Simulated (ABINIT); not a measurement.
# Beyond one shot: ZnSe (Stilleite), part 2 of 3

Wanted: G0W0 and self-consistent gaps of ZnSe (Stilleite), with the cost of the cycles.

ABINIT 10.8.3; LDA and many-body steps on it, plane waves. Known limits of the many-body steps: not at the basis limit; no spin-orbit coupling; coarse k mesh.

So far. Step 4 (G0W0): The gap on the mesh goes from 1.03 eV to 1.99 eV, a correction of +0.96 eV. Step 5 (QSGW, cycle 1): Against G0W0 in ABINIT (4×4×4 mesh, 107 bands, screening to 166 eV, Godby-Needs plasmon pole), the gap moves by +0.203 eV.

## Step 6: Screening, 4×4×4 mesh, 107 bands, screening to 166 eV

This step: RPA screening on LDA, plane waves, norm-conserving pseudopotentials.

run.abi reads:

```
acell 3*1.0 Angstrom
rprim 
  -0.000000000000 2.833800000000 2.833800000000
  2.833800000000 -0.000000000000 2.833800000000
  2.833800000000 2.833800000000 0.000000000000
ntypat 2
znucl 30 34
natom 2
typat 1 2
xred 
  0.000000000000 0.000000000000 0.000000000000
  0.250000000000 0.250000000000 0.250000000000
pp_dirpath "pseudos"
pseudos "Zn.upf, Se.upf"
ecut 48
ngkpt 4 4 4
nshiftk 1
shiftk 0 0 0
kptopt 1
chksymbreak 0
istwfk *1
occopt 1
irdwfk 1
optdriver 3
nband 107
ecuteps 6.1
inclvkb 2
awtr 1
symchi 1
gwcalctyp 28
mbpt_sciss 1.169 eV
nqptdm 1
qptdm 
  0 0 0
indata_prefix "in"
outdata_prefix "out"
tmpdata_prefix "tmp"
```

The run is started by

```sh
$ OMP_NUM_THREADS=1 mpirun -n 4 abinit run.abi > log
```

The log of the run:

```text
.Version 10.8.3 of ABINIT. v10.8.2 released Aug 2026.

 Symmetries : space group F-4 3 m (#216); Bravais cF (face-center cubic)
[... echo of the input left out ...]
== DATASET  1 ==================================================================
-   mpi_nproc: 4, omp_nthreads: 1 (-1 if OMP is not activated)

--- !DatasetInfo
iteration_state: {dtset: 1, }
dimensions: {natom: 2, nkpt: 8, mband: 107, nsppol: 1, nspinor: 1, nspden: 1, mpw: 4910, }
cutoff_energies: {ecut:  48.0, pawecutdg:  -1.0, }
electrons: {nelect:   4.40000000E+01, charge:   0.00000000E+00, occopt:   1.00000000E+00, tsmear:   1.00000000E-02, }

 SCREENING: Calculation of the susceptibility and dielectric matrices

 Based on a program developped by R.W. Godby, V. Olevano, G. Onida, and L. Reining.
 Incorporated in ABINIT by V. Olevano, G.-M. Rignanese, and M. Torrent.
.Using double precision arithmetic ; gwpc =  8

[... cell and pseudopotentials left out ...]
--------------------------------------------------------------------------------

 ==== K-mesh for the wavefunctions ====
 Number of points in the irreducible wedge :     8
[... list of points left out ...]
 Together with 24 symmetry operations and time-reversal symmetry
 yields    64 points in the full Brillouin Zone.

 ==== Q-mesh for the screening function ====
 Number of points in the irreducible wedge :     8
[... list of points left out ...]
 Together with 24 symmetry operations and time-reversal symmetry
 yields    64 points in the full Brillouin Zone.

 setmesh: FFT mesh size selected  =    32x   32x   32
          total number of points  =        32768

 vcoul_init : cutoff-mode = AUXILIARY_FUNCTION
 q-points for optical limit:   1
     1)      0.000010    0.000020    0.000030

 Dielectric matrix will be calculated only for some
 selected q points provided by the user through the input variables
 nqptdm and qptdm

- screening: taking advantage of time-reversal symmetry
- Maximum band index for partially occupied states nbvw = 22
- Remaining bands to be divided among processors   nbcw = 85
- Number of bands treated by each node ~21

 rdqps: reading QP wavefunctions of the previous step
        looking for file in_QPS
 file not found, 1st iteration initialized with KS eigenelements

 screening : performing a first self-consistency
 update of the energies in W by a scissor operator
 applying a scissor operator of [eV] :   1.169

 Number of electrons calculated from density =   44.0000; Expected =   44.0000
 average of density, n =  0.143258
 r_s =    1.1856
 omega_plasma =   36.5103 [eV]

 calculating chi0 at frequencies [eV] :
  1    0.000000E+00    0.000000E+00
  2    0.000000E+00    3.651025E+01

--------------------------------------------------------------------------------
  q-point number  1        q = ( 0.000000, 0.000000, 0.000000) [r.l.u.]
--------------------------------------------------------------------------------
[... chi0 elements left out ...]
 For q-point:  0.000010 0.000020 0.000030
  dielectric constant =  12.3222
  dielectric constant without local fields =  13.0485

  Average fulfillment of the sum rule on Im[epsilon] for q-point    1 :     35.06  [%]
[... wings left out ...]
== END DATASET(S) ==============================================================
================================================================================

 -outvars: echo values of variables after computation  --------
           etotal      0.0000000000E+00
            nband         107
             nkpt           8
          spgroup         216
 [... the other variables as echoed above ...]

 Calculation completed.
```

The job ended after 11 s (4 MPI ranks of Arm Neoverse V1, shared host; peak memory 1 GiB; 45 s of CPU time).

This step gave:

```
ε∞ with local fields, on this mesh, along the program's q direction : 12.32
the same without local fields                                       : 13.05
plasma frequency                                                    : 36.51 eV
plane waves in the screening matrix                                 : 229
```

This screening uses the functional's bands under a rigid shift, the mean opening of the cycle before.

## Step 7: Screening, 4×4×4 mesh, 107 bands, screening to 166 eV

This step: RPA screening on LDA from quasiparticle energies and orbitals, plane waves, norm-conserving pseudopotentials.

run.abi: that of step 6 with these lines changed.

```diff
@@ -29,7 +29,13 @@
 symchi 1
+irdqps 1
 gwcalctyp 28
-mbpt_sciss 1.169 eV
-nqptdm 1
+nqptdm 7
 qptdm 
-  0 0 0
+  0.2500000000 0.0000000000 0.0000000000
+  0.5000000000 0.0000000000 0.0000000000
+  0.2500000000 0.2500000000 0.0000000000
+  0.5000000000 0.2500000000 0.0000000000
+  -0.2500000000 0.2500000000 0.0000000000
+  0.5000000000 0.5000000000 0.0000000000
+  -0.2500000000 0.5000000000 0.2500000000
 indata_prefix "in"
```

mrgscr.stdin reads:

```
2
merged
q0_SCR
out_SCR
1
```

The run is started by

```sh
$ OMP_NUM_THREADS=1 mpirun -n 4 abinit run.abi > log; mrgscr < mrgscr.stdin
```

The log of the run:

```text
.Version 10.8.3 of ABINIT. v10.8.2 released Aug 2026.

 Symmetries : space group F-4 3 m (#216); Bravais cF (face-center cubic)
[... echo of the input left out ...]
== DATASET  1 ==================================================================
-   mpi_nproc: 4, omp_nthreads: 1 (-1 if OMP is not activated)

--- !DatasetInfo
iteration_state: {dtset: 1, }
dimensions: {natom: 2, nkpt: 8, mband: 107, nsppol: 1, nspinor: 1, nspden: 1, mpw: 4910, }
cutoff_energies: {ecut:  48.0, pawecutdg:  -1.0, }
[...]
q-point number  1        q = ( 0.250000, 0.000000, 0.000000) [r.l.u.]
--------------------------------------------------------------------------------
[... chi0 elements left out ...]
  Average fulfillment of the sum rule on Im[epsilon] for q-point    2 :     43.26  [%]

--------------------------------------------------------------------------------
  q-point number  2        q = ( 0.500000, 0.000000, 0.000000) [r.l.u.]
--------------------------------------------------------------------------------
[... chi0 elements left out ...]
  Average fulfillment of the sum rule on Im[epsilon] for q-point    3 :     39.59  [%]

 [... 5 further q-points ...]
```

Wall time 48 s (4 MPI ranks); peak memory 1.1 GiB; 3.2 min of CPU time.

This step gave:

* plasma frequency: 36.51 eV
* plane waves in the screening matrix: 229

This screening reads the quasiparticle levels of the cycle before.

## Step 8: QSGW, cycle 2

The corrected levels of the last cycle go back in.

This step: QSGW on LDA, plane waves, norm-conserving pseudopotentials.

run.abi: that of step 7 with these lines changed.

```diff
@@ -23,12 +23,10 @@
 irdwfk 1
-optdriver 3
+optdriver 4
 nband 107
-ecuteps 6.1
-inclvkb 2
-awtr 1
-symchi 1
-irdqps 1
 gwcalctyp 28
-nqptdm 7
-qptdm 
+ecutsigx 48
+symsigma 0
+nkptgw 8
+kptgw 
+  0.0000000000 0.0000000000 0.0000000000
   0.2500000000 0.0000000000 0.0000000000
@@ -40,2 +38,16 @@
   -0.2500000000 0.5000000000 0.2500000000
+bdgw 
+  15 32
+  15 32
+  15 32
+  15 32
+  15 32
+  15 32
+  15 32
+  15 32
+ecuteps 6.1
+irdscr 1
+ppmodel 1
+irdqps 1
+rhoqpmix 0.3
 indata_prefix "in"
```

The run is started by

```sh
$ OMP_NUM_THREADS=1 mpirun -n 4 abinit run.abi > log
```

The log of the run:

```text
.Version 10.8.3 of ABINIT. v10.8.2 released Aug 2026.

 Symmetries : space group F-4 3 m (#216); Bravais cF (face-center cubic)
[... echo of the input left out ...]
== DATASET  1 ==================================================================
-   mpi_nproc: 4, omp_nthreads: 1 (-1 if OMP is not activated)

--- !DatasetInfo
iteration_state: {dtset: 1, }
dimensions: {natom: 2, nkpt: 8, mband: 107, nsppol: 1, nspinor: 1, nspden: 1, mpw: 4910, }
cutoff_energies: {ecut:  48.0, pawecutdg:  -1.0, }
[...]
.  kptgw no:  6; Maximum DeltaE = (  -0.120   0.000) for band index:  2
.  kptgw no:  7; Maximum DeltaE = (  -0.114   0.002) for band index:  2
.  kptgw no:  8; Maximum DeltaE = (  -0.107   0.000) for band index:  4

== END DATASET(S) ==============================================================
================================================================================

 -outvars: echo values of variables after computation  --------
           etotal      0.0000000000E+00
            nband         107
             nkpt           8
          spgroup         216
 [... the other variables as echoed above ...]

 Calculation completed.
```

Elapsed: 6.5 min, on 4 MPI ranks; peak memory 1.9 GiB; 26 min of CPU time.

Numbers from this step:

* quasiparticle gap on the mesh: 2.374 eV
* gap of the density functional on the mesh: 1.028 eV
* k of the valence top: 0, 0, 0
* k of the conduction bottom: 0, 0, 0
* least direct quasiparticle gap on the computed points: 2.374 eV

Against the cycle before, the gap moves by +0.182 eV.

## Step 9: Screening, 4×4×4 mesh, 107 bands, screening to 166 eV

This step: RPA screening on LDA, plane waves, norm-conserving pseudopotentials.

run.abi reads:

```
acell 3*1.0 Angstrom
rprim 
  -0.000000000000 2.833800000000 2.833800000000
  2.833800000000 -0.000000000000 2.833800000000
  2.833800000000 2.833800000000 0.000000000000
ntypat 2
znucl 30 34
natom 2
typat 1 2
xred 
  0.000000000000 0.000000000000 0.000000000000
  0.250000000000 0.250000000000 0.250000000000
pp_dirpath "pseudos"
pseudos "Zn.upf, Se.upf"
ecut 48
ngkpt 4 4 4
nshiftk 1
shiftk 0 0 0
kptopt 1
chksymbreak 0
istwfk *1
occopt 1
irdwfk 1
optdriver 3
nband 107
ecuteps 6.1
inclvkb 2
awtr 1
symchi 1
gwcalctyp 28
mbpt_sciss 1.357 eV
nqptdm 1
qptdm 
  0 0 0
indata_prefix "in"
outdata_prefix "out"
tmpdata_prefix "tmp"
```

The log of the run:

```text
.Version 10.8.3 of ABINIT. v10.8.2 released Aug 2026.

 Symmetries : space group F-4 3 m (#216); Bravais cF (face-center cubic)
[... echo of the input left out ...]
== DATASET  1 ==================================================================
-   mpi_nproc: 4, omp_nthreads: 1 (-1 if OMP is not activated)

--- !DatasetInfo
iteration_state: {dtset: 1, }
dimensions: {natom: 2, nkpt: 8, mband: 107, nsppol: 1, nspinor: 1, nspden: 1, mpw: 4910, }
cutoff_energies: {ecut:  48.0, pawecutdg:  -1.0, }
[...]
[... chi0 elements left out ...]
 For q-point:  0.000010 0.000020 0.000030
  dielectric constant =  11.7369
  dielectric constant without local fields =  12.4292

  Average fulfillment of the sum rule on Im[epsilon] for q-point    1 :     35.21  [%]
[... wings left out ...]
== END DATASET(S) ==============================================================
================================================================================

 -outvars: echo values of variables after computation  --------
           etotal      0.0000000000E+00
            nband         107
             nkpt           8
          spgroup         216
 [... the other variables as echoed above ...]

 Calculation completed.
```

Wall time 11 s (4 MPI ranks); peak memory 1 GiB; 44 s of CPU time.

This step gave:

| Quantity | Value |
| --- | --- |
| ε∞ with local fields, on this mesh, along the program's q direction | 11.74 |
| the same without local fields | 12.43 |
| plasma frequency | 36.51 eV |
| plane waves in the screening matrix | 229 |

This screening uses the functional's bands under a rigid shift, the mean opening of the cycle before.

## Step 10: Screening, 4×4×4 mesh, 107 bands, screening to 166 eV

This step: RPA screening on LDA from quasiparticle energies and orbitals, plane waves, norm-conserving pseudopotentials.

run.abi: that of step 9 with these lines changed.

```diff
@@ -29,7 +29,13 @@
 symchi 1
+irdqps 1
 gwcalctyp 28
-mbpt_sciss 1.357 eV
-nqptdm 1
+nqptdm 7
 qptdm 
-  0 0 0
+  0.2500000000 0.0000000000 0.0000000000
+  0.5000000000 0.0000000000 0.0000000000
+  0.2500000000 0.2500000000 0.0000000000
+  0.5000000000 0.2500000000 0.0000000000
+  -0.2500000000 0.2500000000 0.0000000000
+  0.5000000000 0.5000000000 0.0000000000
+  -0.2500000000 0.5000000000 0.2500000000
 indata_prefix "in"
```

mrgscr.stdin is that of step 7.

The run is started by

```sh
$ OMP_NUM_THREADS=1 mpirun -n 4 abinit run.abi > log; mrgscr < mrgscr.stdin
```

The log of the run:

```text
.Version 10.8.3 of ABINIT. v10.8.2 released Aug 2026.

 Symmetries : space group F-4 3 m (#216); Bravais cF (face-center cubic)
[... echo of the input left out ...]
== DATASET  1 ==================================================================
-   mpi_nproc: 4, omp_nthreads: 1 (-1 if OMP is not activated)

--- !DatasetInfo
iteration_state: {dtset: 1, }
dimensions: {natom: 2, nkpt: 8, mband: 107, nsppol: 1, nspinor: 1, nspden: 1, mpw: 4910, }
cutoff_energies: {ecut:  48.0, pawecutdg:  -1.0, }
[...]
q-point number  1        q = ( 0.250000, 0.000000, 0.000000) [r.l.u.]
--------------------------------------------------------------------------------
[... chi0 elements left out ...]
  Average fulfillment of the sum rule on Im[epsilon] for q-point    2 :     43.53  [%]

--------------------------------------------------------------------------------
  q-point number  2        q = ( 0.500000, 0.000000, 0.000000) [r.l.u.]
--------------------------------------------------------------------------------
[... chi0 elements left out ...]
  Average fulfillment of the sum rule on Im[epsilon] for q-point    3 :     39.78  [%]

 [... 5 further q-points ...]
```

The job ended after 46 s (4 MPI ranks; peak memory 1.1 GiB; 3 min of CPU time).

Numbers from this step:

```yaml
plasma_frequency: 36.51 eV
plane_waves_in_the_screening_matrix: 229
```

This screening reads the quasiparticle levels of the cycle before.

## Step 11: QSGW, cycle 3

This step: QSGW on LDA, plane waves, norm-conserving pseudopotentials.

run.abi: that of step 10 with these lines changed.

```diff
@@ -23,12 +23,10 @@
 irdwfk 1
-optdriver 3
+optdriver 4
 nband 107
-ecuteps 6.1
-inclvkb 2
-awtr 1
-symchi 1
-irdqps 1
 gwcalctyp 28
-nqptdm 7
-qptdm 
+ecutsigx 48
+symsigma 0
+nkptgw 8
+kptgw 
+  0.0000000000 0.0000000000 0.0000000000
   0.2500000000 0.0000000000 0.0000000000
@@ -40,2 +38,16 @@
   -0.2500000000 0.5000000000 0.2500000000
+bdgw 
+  15 32
+  15 32
+  15 32
+  15 32
+  15 32
+  15 32
+  15 32
+  15 32
+ecuteps 6.1
+irdscr 1
+ppmodel 1
+irdqps 1
+rhoqpmix 0.3
 indata_prefix "in"
```

The run is started by

```sh
$ OMP_NUM_THREADS=1 mpirun -n 4 abinit run.abi > log
```

The log of the run:

```text
.Version 10.8.3 of ABINIT. v10.8.2 released Aug 2026.

 Symmetries : space group F-4 3 m (#216); Bravais cF (face-center cubic)
[... echo of the input left out ...]
== DATASET  1 ==================================================================
-   mpi_nproc: 4, omp_nthreads: 1 (-1 if OMP is not activated)

--- !DatasetInfo
iteration_state: {dtset: 1, }
dimensions: {natom: 2, nkpt: 8, mband: 107, nsppol: 1, nspinor: 1, nspden: 1, mpw: 4910, }
cutoff_energies: {ecut:  48.0, pawecutdg:  -1.0, }
[...]
.  kptgw no:  6; Maximum DeltaE = (  -0.031  -0.000) for band index:  4
.  kptgw no:  7; Maximum DeltaE = (  -0.035  -0.000) for band index:  4
.  kptgw no:  8; Maximum DeltaE = (  -0.025   0.000) for band index:  3

== END DATASET(S) ==============================================================
================================================================================

 -outvars: echo values of variables after computation  --------
           etotal      0.0000000000E+00
            nband         107
             nkpt           8
          spgroup         216
 [... the other variables as echoed above ...]

 Calculation completed.
```

It took 6.2 min on 4 MPI ranks; peak memory 1.9 GiB.

Numbers from this step:

| Quantity | Value |
| --- | --- |
| quasiparticle gap on the mesh | 2.450 eV |
| gap of the density functional on the mesh | 1.028 eV |
| k of the valence top | 0, 0, 0 |
| k of the conduction bottom | 0, 0, 0 |
| least direct quasiparticle gap on the computed points | 2.450 eV |

Against the cycle before, the gap moves by +0.076 eV.

## Step 12: Screening, 4×4×4 mesh, 107 bands, screening to 166 eV

This step: RPA screening on LDA, plane waves, norm-conserving pseudopotentials.

run.abi reads:

```
acell 3*1.0 Angstrom
rprim 
  -0.000000000000 2.833800000000 2.833800000000
  2.833800000000 -0.000000000000 2.833800000000
  2.833800000000 2.833800000000 0.000000000000
ntypat 2
znucl 30 34
natom 2
typat 1 2
xred 
  0.000000000000 0.000000000000 0.000000000000
  0.250000000000 0.250000000000 0.250000000000
pp_dirpath "pseudos"
pseudos "Zn.upf, Se.upf"
ecut 48
ngkpt 4 4 4
nshiftk 1
shiftk 0 0 0
kptopt 1
chksymbreak 0
istwfk *1
occopt 1
irdwfk 1
optdriver 3
nband 107
ecuteps 6.1
inclvkb 2
awtr 1
symchi 1
gwcalctyp 28
mbpt_sciss 1.427 eV
nqptdm 1
qptdm 
  0 0 0
indata_prefix "in"
outdata_prefix "out"
tmpdata_prefix "tmp"
```

The log of the run:

```text
.Version 10.8.3 of ABINIT. v10.8.2 released Aug 2026.

 Symmetries : space group F-4 3 m (#216); Bravais cF (face-center cubic)
[... echo of the input left out ...]
== DATASET  1 ==================================================================
-   mpi_nproc: 4, omp_nthreads: 1 (-1 if OMP is not activated)

--- !DatasetInfo
iteration_state: {dtset: 1, }
dimensions: {natom: 2, nkpt: 8, mband: 107, nsppol: 1, nspinor: 1, nspden: 1, mpw: 4910, }
cutoff_energies: {ecut:  48.0, pawecutdg:  -1.0, }
[...]
[... chi0 elements left out ...]
 For q-point:  0.000010 0.000020 0.000030
  dielectric constant =  11.5376
  dielectric constant without local fields =  12.2180

  Average fulfillment of the sum rule on Im[epsilon] for q-point    1 :     35.27  [%]
[... wings left out ...]
== END DATASET(S) ==============================================================
================================================================================

 -outvars: echo values of variables after computation  --------
           etotal      0.0000000000E+00
            nband         107
             nkpt           8
          spgroup         216
 [... the other variables as echoed above ...]

 Calculation completed.
```

Run time: 11 s. Hardware: 4 MPI ranks; peak memory 1 GiB.

Numbers from this step:

```
ε∞ with local fields, on this mesh, along the program's q direction : 11.54
the same without local fields                                       : 12.22
plasma frequency                                                    : 36.51 eV
plane waves in the screening matrix                                 : 229
```

This screening uses the functional's bands under a rigid shift, the mean opening of the cycle before.

## Step 13: Screening, 4×4×4 mesh, 107 bands, screening to 166 eV

This step: RPA screening on LDA from quasiparticle energies and orbitals, plane waves, norm-conserving pseudopotentials.

run.abi: that of step 12 with these lines changed.

```diff
@@ -29,7 +29,13 @@
 symchi 1
+irdqps 1
 gwcalctyp 28
-mbpt_sciss 1.427 eV
-nqptdm 1
+nqptdm 7
 qptdm 
-  0 0 0
+  0.2500000000 0.0000000000 0.0000000000
+  0.5000000000 0.0000000000 0.0000000000
+  0.2500000000 0.2500000000 0.0000000000
+  0.5000000000 0.2500000000 0.0000000000
+  -0.2500000000 0.2500000000 0.0000000000
+  0.5000000000 0.5000000000 0.0000000000
+  -0.2500000000 0.5000000000 0.2500000000
 indata_prefix "in"
```

mrgscr.stdin is that of step 10.

The run is started by

```sh
$ OMP_NUM_THREADS=1 mpirun -n 4 abinit run.abi > log; mrgscr < mrgscr.stdin
```

The log of the run:

```text
.Version 10.8.3 of ABINIT. v10.8.2 released Aug 2026.

 Symmetries : space group F-4 3 m (#216); Bravais cF (face-center cubic)
[... echo of the input left out ...]
== DATASET  1 ==================================================================
-   mpi_nproc: 4, omp_nthreads: 1 (-1 if OMP is not activated)

--- !DatasetInfo
iteration_state: {dtset: 1, }
dimensions: {natom: 2, nkpt: 8, mband: 107, nsppol: 1, nspinor: 1, nspden: 1, mpw: 4910, }
cutoff_energies: {ecut:  48.0, pawecutdg:  -1.0, }
[...]
q-point number  1        q = ( 0.250000, 0.000000, 0.000000) [r.l.u.]
--------------------------------------------------------------------------------
[... chi0 elements left out ...]
  Average fulfillment of the sum rule on Im[epsilon] for q-point    2 :     43.60  [%]

--------------------------------------------------------------------------------
  q-point number  2        q = ( 0.500000, 0.000000, 0.000000) [r.l.u.]
--------------------------------------------------------------------------------
[... chi0 elements left out ...]
  Average fulfillment of the sum rule on Im[epsilon] for q-point    3 :     39.82  [%]

 [... 5 further q-points ...]
```

It took 46 s on 4 MPI ranks; peak memory 1.1 GiB; 3 min of CPU time.

Numbers from this step:

```yaml
plasma_frequency: 36.51 eV
plane_waves_in_the_screening_matrix: 229
```

This screening reads the quasiparticle levels of the cycle before.

(Part 2 of 3 ends here.)

[Paths, hosts, dates, memory and timing lines, banners, echoed tables and standing remarks are left out of the program output.]

[Logs are printed without paths, hosts, clocks, repeated set-up lines and the standing remarks that a program may print on its own settings, such as how far it seeks lower states.]

[Runs of the session that timed out or met a known fault of the program may be left out.]

[Hosts, paths, dates, database ids (printed as entryN), source tags and the programs' standing remarks are cut or masked in the printed files.]

[G0W0 gaps are taken among the corrected bands and points alone; a level outside them can change the order at an edge.]

[Where the unnamed code stands beside ABINIT at settings called matched, ABINIT's density can come from a denser mesh and the files from another edition; pairs whose starting gaps differed by over 0.03 eV were left out, so agreement reads better than it is.]
